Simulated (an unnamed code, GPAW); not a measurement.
# Energy-loss spectra of TlZnCl3 (model structure) at finite momentum

What would EELS show for TlZnCl3 (model structure) at finite q? The cell was made here by substitution or stacking, whether or not such a phase is known. It was built so: All Mn replaced by Zn in the Pm-3m structure of MnTlCl3. The cell is first relaxed with the unnamed code.

Program: GPAW 26.7.0. Level of theory: DFT, RPBE, plane-wave PAW (GPAW data sets), scalar-relativistic, RPA, finite momentum transfer. Results are calculated unless marked as measured.

### Step 1. The structure

It takes space group Pm-3m (No. 221, cubic). Conventional cell: a = 4.938 Å, b = 4.938 Å, c = 4.938 Å, α = 90.00°, β = 90.00°, γ = 90.00°. Tl has 12 Cl at 3.49 Å nearest. Nearest to Zn lie 6 Cl at 2.47 Å. Nearest to Cl lie 2 Zn at 2.47 Å. All Mn replaced by Zn in the Pm-3m structure of MnTlCl3. Farther neighbours and most contacts between anions are not listed.

### Step 2. Relaxation

The structure was built or cut out here, so it is relaxed before any spectrum is computed.

This step: DFT, RPBE, plane-wave PAW, default files, scalar-relativistic, relaxation (unnamed code).

The input, input.yaml:

```yaml
crystal:
  lattice:
    - [4.93781558, 0.0, 0.0]
    - [0.0, 4.93781558, 0.0]
    - [0.0, 0.0, 4.93781558]
  atoms:
    - { symbol: Tl, position: [0.0, 0.0, 0.0] }
    - { symbol: Zn, position: [0.5, 0.5, 0.5] }
    - { symbol: Cl, position: [0.5, 0.0, 0.5] }
    - { symbol: Cl, position: [0.5, 0.5, 0.0] }
    - { symbol: Cl, position: [0.0, 0.5, 0.5] }
kpoints:
  mp_grid: { grid: [5, 5, 5] }
scf:
  occupations: { method: fermi_dirac, width: 0.05 }
hamiltonian:
  xc: rpbe
output:
  forces: true
  stress: true
relax:
  f_tol: 0.02
  max_steps: 50
  cell: {}
```

Launch:

```console
> dft run input.yaml --threads 1 --pin off --max-ram 4096MiB --backend cpu --events-out ev --progress --plain --runs-dir out
```

Numbers of over 12 decimals in the logs are rounded to 6 here.

Log:

```text
Engine: dft, aarch64-unknown-linux-gnu
Pseudopotentials: kind: paw
Pseudopotential: Tl, paw, valence charge 13, recommended cutoff 420 eV (normal), Tl.paw
Pseudopotential: Zn, paw, valence charge 12, recommended cutoff 420 eV (normal), Zn.paw
Pseudopotential: Cl, paw, valence charge 7, recommended cutoff 420 eV (normal), Cl.paw
Functional definition: RPBE
  parameter kappa = 0.804
[...]
cell:  # Å, volume = 132.1593 Å³
    - [5.093691, 0, 0]
    - [0, 5.093691, 0]
    - [0, 0, 5.093691]
  atoms:
    - { symbol: Tl, position: [0, 0, 0] }
    - { symbol: Zn, position: [0.500000, 0.500000, 0.500000] }
    - { symbol: Cl, position: [0.500000, 0, 0.500000] }
    - { symbol: Cl, position: [0.500000, 0.500000, 0] }
    - { symbol: Cl, position: [0, 0.500000, 0.500000] }
[key lines of the parts left out:]
SCF converged after 8 iterations
Free energy (F): -18038.483641 eV
Fermi energy:    3.743730 eV
P = ⅓ Tr σ = 0.0082 GPa (0.082 kbar)
```

The job ended after 9.6 s (1 thread of Arm Neoverse V2, shared host; peak memory 0.38 GiB).

Step by step:

```tsv
step	energy less that of the first step (eV)	largest force component (eV/Å)	pressure (GPa)	volume (Å³)
1	0.0000	0.0000	3.38	120.39
2	-0.0929	0.0000	1.25	127.09
3	-0.1107	0.0000	0.18	131.40
4	-0.1110	0.0000	0.01	132.16
5*	-0.1139	0.0000	0.01	132.16
```

Relaxation steps marked * repeat the geometry before them on a plane-wave basis chosen anew for their cell, so energy and pressure can jump there.

Forces are held to the 48 operations that the run works with; a distortion that breaks them can't arise in this run.

```tsv
conventional cell, symmetrised	before	after	change
a (Å)	4.938	5.094	+3.2 %
b (Å)	4.938	5.094	+3.2 %
c (Å)	4.938	5.094	+3.2 %
volume (Å³/atom)	24.08	26.43	+9.8 %
```

Final coordinates:

```
Tl Zn Cl
1.0
     5.09369    0.00000    0.00000
     0.00000    5.09369    0.00000
     0.00000    0.00000    5.09369
Tl Zn Cl
1 1 3
Direct
  0.00000 0.00000 0.00000
  0.50000 0.50000 0.50000
  0.50000 0.00000 0.50000
  0.50000 0.50000 0.00000
  0.00000 0.50000 0.50000
```

The relaxation ends with a pressure of 0.01 GPa.

### Step 3. Ground state

First the ground state: is it a metal or has it a gap?

This step: DFT, RPBE, plane-wave PAW (GPAW data sets), scalar-relativistic, ground state (GPAW 26.7.0).

The input, gs.py:

```python
from ase import Atoms
from ase.dft.bandgap import bandgap
from gpaw import GPAW, PW, FermiDirac

atoms = Atoms(['Tl', 'Zn', 'Cl', 'Cl', 'Cl'],
              cell=[[5.09369074, 0.00000000, 0.00000000],
                    [0.00000000, 5.09369074, 0.00000000],
                    [0.00000000, 0.00000000, 5.09369074]],
              scaled_positions=[[1.00000000, 0.00000000, 1.00000000],
                                [0.50000000, 0.50000000, 0.50000000],
                                [0.50000000, 1.00000000, 0.50000000],
                                [0.50000000, 0.50000000, 0.00000000],
                                [0.00000000, 0.50000000, 0.50000000]],
              pbc=[True, True, True])
atoms.calc = GPAW(mode=PW(500), xc='RPBE', kpts={'size': (5, 5, 5), 'gamma': True},
                  occupations=FermiDirac(0.05), maxiter=150, txt='gs.txt')
print('energy (eV)', atoms.get_potential_energy())
print('Fermi level (eV)', atoms.calc.get_fermi_level())
print('valence electrons', atoms.calc.get_number_of_electrons())
print('gap (eV)', bandgap(atoms.calc, output=None)[0])
print('direct gap (eV)', bandgap(atoms.calc, direct=True, output=None)[0])
atoms.calc.write('gs.gpw')
```

Launch:

```console
> OMP_NUM_THREADS=1 python gs.py
```

Log:

```text
__  _  _
 | _ |_)|_||  |
 |__||  | ||/\| - 26.7.0

Versions:
  Python: 3.12.14
  ASE:    3.29.0
  Numpy:  2.5.5
  Scipy:  1.18.1
  Libxc:  7.0.0

Input parameters:
  mode=PW(ecut=500.0),
  kpts=MonkhorstPack(size=(5, 5, 5), gamma=True),
  maxiter=150,
  occupations=Occupations(name='fermi-dirac', width=0.05, fixmagmom=False),
  xc=XC(name='RPBE')

Diagonalizing LCAO Hamiltonian
Converting LCAO to pw mode
[...]
|         28 |         9.968 |     0.000 |
|         29 |        11.761 |     0.000 |

Gap: 1.475 eV
Transition (v -> c):
  (s=0, k=9, n=22, [0.40, 0.40, 0.40]) -> (s=0, k=0, n=23, [0.00, 0.00, 0.00])
Direct/indirect transitions are different
Direct gap: 1.954 eV
Transition at: (s=0, k=0, n=22, [0.00, 0.00, 0.00])

--- standard output ---
energy (eV) -12.827451
Fermi level (eV) 2.138146
valence electrons 46.0
gap (eV) 1.474517
direct gap (eV) 1.954075
[key lines of the parts left out:]
Converged in 12 steps
Free energy:     -12.827451
dipole moment: (1.990903, -1.990881, 1.990903)  # |e|*Ang
```

Numbers from this step:

```
energy                 : -12.83 eV
Fermi energy           : 2.138 eV
gap on the k-mesh      : 1.475 eV
direct gap on the mesh : 1.954 eV
electrons              : 46
```

There is a gap, 1.47 eV on this mesh (points off the mesh can give less).

### Step 4. Bands for the response

At the fixed density, many empty bands are solved on the mesh of the response, since the spectrum sums over them.

This step: DFT, RPBE, plane-wave PAW (GPAW data sets), scalar-relativistic, bands at fixed density (GPAW 26.7.0).

The input, nscf.py:

```python
from ase.dft.bandgap import bandgap
from gpaw import GPAW, FermiDirac

calc = GPAW('gs.gpw').fixed_density(kpts={'size': (6, 6, 6), 'gamma': True}, nbands=72, convergence={'bands': 66},
                                    occupations=FermiDirac(0.001), txt='nscf.txt')
print('gap (eV)', bandgap(calc, output=None)[0])
print('direct gap (eV)', bandgap(calc, direct=True, output=None)[0])
print('top band over the Fermi level (eV)', min(calc.get_eigenvalues(kpt=k)[65] for k in range(len(calc.get_ibz_k_points()))) - calc.get_fermi_level())
calc.write('full.gpw', mode='all')
```

Launch:

```console
> OMP_NUM_THREADS=1 python nscf.py
```

Log:

```text
Diagonalizing LCAO Hamiltonian
Converting LCAO to pw mode
convergence criteria:
- Maximum integral of absolute [eigenst]ate change: 4e-08 eV^2 / valence electron
maximum number of iterations: 150

SCF iterations
|iter     |      energy | eigst |  dens |
|iter:   1||             | +3.91 |       |
|iter:   2||             | +2.87 |       |
|iter:   3||             | +1.92 |       |
[...]
[... 35 further cycles ...]
[...]
|iter:  53||             | -7.06 |       |
|iter:  54||             | -7.23 |       |
|iter:  55||             | -7.62c|       |
SCF steps: 55
  __  _  _
 | _ |_)|_||  |
 |__||  | ||/\| - 26.7.0

Versions:
  Python: 3.12.14
  ASE:    3.29.0
  Numpy:  2.5.5
  Scipy:  1.18.1
  Libxc:  7.0.0

Input parameters:
  mode=PW(ecut=500.0),
  convergence={'bands': 66},
  gpts=array([27, 27, 27]),
  kpts=MonkhorstPack(size=(6, 6, 6), gamma=True),
  maxiter=150,
  nbands=72,
  occupations=Occupations(name='fermi-dirac', width=0.001, fixmagmom=False),
  parallel={},
  xc=XC(name='RPBE')

--- standard output ---
gap (eV) 1.400111
direct gap (eV) 1.954075
top band over the Fermi level (eV) 24.092747697968
```

Read-outs, printed or worked out from the files:

```
gap on the k-mesh : 1.400 eV
```

### Step 5. Loss at finite momentum

At finite momentum transfer the loss function −Im 1/ε shows plasmons and single-particle transitions.

This step: DFT, RPBE, plane-wave PAW (GPAW data sets), scalar-relativistic, RPA, finite momentum transfer (GPAW 26.7.0).

The input, eels.py:

```python
import numpy as np
from gpaw.response.df import DielectricFunction

df = DielectricFunction('full.gpw', frequencies={'type': 'nonlinear', 'domega0': 0.03, 'omega2': 8},
                        ecut=50,
                        eta=0.05,
                        nbands=66,
                        txt='df.txt')
for i, q_c in enumerate([[0.1666666667, 0.0000000000, 0.0000000000], [0.3333333333, 0.0000000000, 0.0000000000], [0.5000000000, 0.0000000000, 0.0000000000]]):
    df.get_eels_spectrum(xc='RPA', q_c=np.array(q_c), filename=f'eels_{i}.csv')
```

Launch:

```console
> OMP_NUM_THREADS=1 python eels.py
```

Log:

```text
Using integrator: PointIntegrator
NonLinearFrequencyDescriptor(from 0.000 to 39.674 eV, 434 points)
Nonperiodic BCs:  [False False False]
Using integrator: PointIntegrator
NonLinearFrequencyDescriptor(from 0.000 to 39.674 eV, 434 points)
Nonperiodic BCs:  [False False False]

Calculating chi0 body with:
    Ground state adapter containing:
    Number of spins: 1
    Number of kpoints: 216
    Number of irreducible kpoints: 20
    Number of completely occupied states: 23
    Number of partially occupied states: 23

    Linear response parametrization:
    q_c: [0.1666666667, 0.0, 0.0]
    Number of frequency points: 434
    Planewave cutoff: 50.0
    Number of bands: 66
    Number of planewaves: 98
    Broadening (eta): 0.05

Integrating chi0 body.

Symmetries of q_c:
    Direct symmetries (Uq -> q): 8
    Indirect symmetries (TUq -> q): 0
In total 8 allowed symmetries.

60 groups of equivalent kpoints. 72.222222% reduction.

Integral kind: spectral function
```

Read-outs, printed or worked out from the files:

* centre of weight of the strongest loss peak in the window: 17.40 eV

The loss function −Im 1/ε(q,E) has structure finer than the step of the table below, so its rows give means over 1 eV, whole bins alone (the curve runs from 0 to 24.0 eV). Peaks (eV: height): q = 0.21 Å⁻¹ 7.4: 0.657, 8.0: 0.784, 12.6: 0.789, 16.6: 1.66; q = 0.41 Å⁻¹ 8.0: 0.675, 11.9: 0.682, 16.6: 1.58; q = 0.62 Å⁻¹ 8.0: 0.641, 12.0: 0.571, 17.0: 1.35, 19.4: 0.999, 22.3: 0.998.

The momentum lies along (1.00, 0.00, 0.00); shown as far as the bands summed reach, 24 eV. The loss function −Im 1/ε(q,E) by energy loss; means over each step:

```tsv
energy loss (eV)	q = 0.21 Å⁻¹	q = 0.41 Å⁻¹	q = 0.62 Å⁻¹
1	7.4e-4	6.0e-4	4.8e-4
2	0.00951	0.00470	0.00238
3	0.0438	0.0290	0.0159
4	0.0441	0.0523	0.0444
5	0.0671	0.0718	0.0738
6	0.141	0.128	0.112
7	0.327	0.283	0.227
8	0.485	0.453	0.435
9	0.351	0.267	0.204
10	0.219	0.217	0.178
11	0.515	0.483	0.417
12	0.576	0.553	0.466
13	0.669	0.567	0.500
14	0.568	0.530	0.466
15	0.466	0.464	0.449
16	0.726	0.731	0.727
17	1.44	1.33	1.15
18	1.15	1.04	0.890
19	0.960	0.934	0.894
20	0.815	0.803	0.755
21	0.772	0.768	0.784
22	0.724	0.789	0.840
23	0.723	0.789	0.833
```

### Step 6. Summary of results

```json
{"centre of weight of the strongest loss peak in the window (loss at finite momentum, q = 0.21 per Å)": "17.4 eV"}
```

At q = 0.21 Å⁻¹ the loss function has distinct maxima near 8.0 eV, 12.6 eV, 16.7 eV and 18.8 eV. Heights and fine structure depend on the k-mesh and the broadening typed. Spin-orbit coupling is left out although heavy atoms are present. The window ends at 24 eV, and stronger loss can lie above it. Excitons are missing, and the RPBE gap shifts the onset of loss.

[Machine, clock and banner lines and Python warnings are left out of the logs.]

[Logs are printed without paths, hosts, clocks, repeated set-up lines and the standing remarks that a program may print on its own settings, such as how far it seeks lower states.]

[Hosts, paths, dates, database ids (printed as entryN), source tags and the programs' standing remarks are cut or masked in the printed files.]
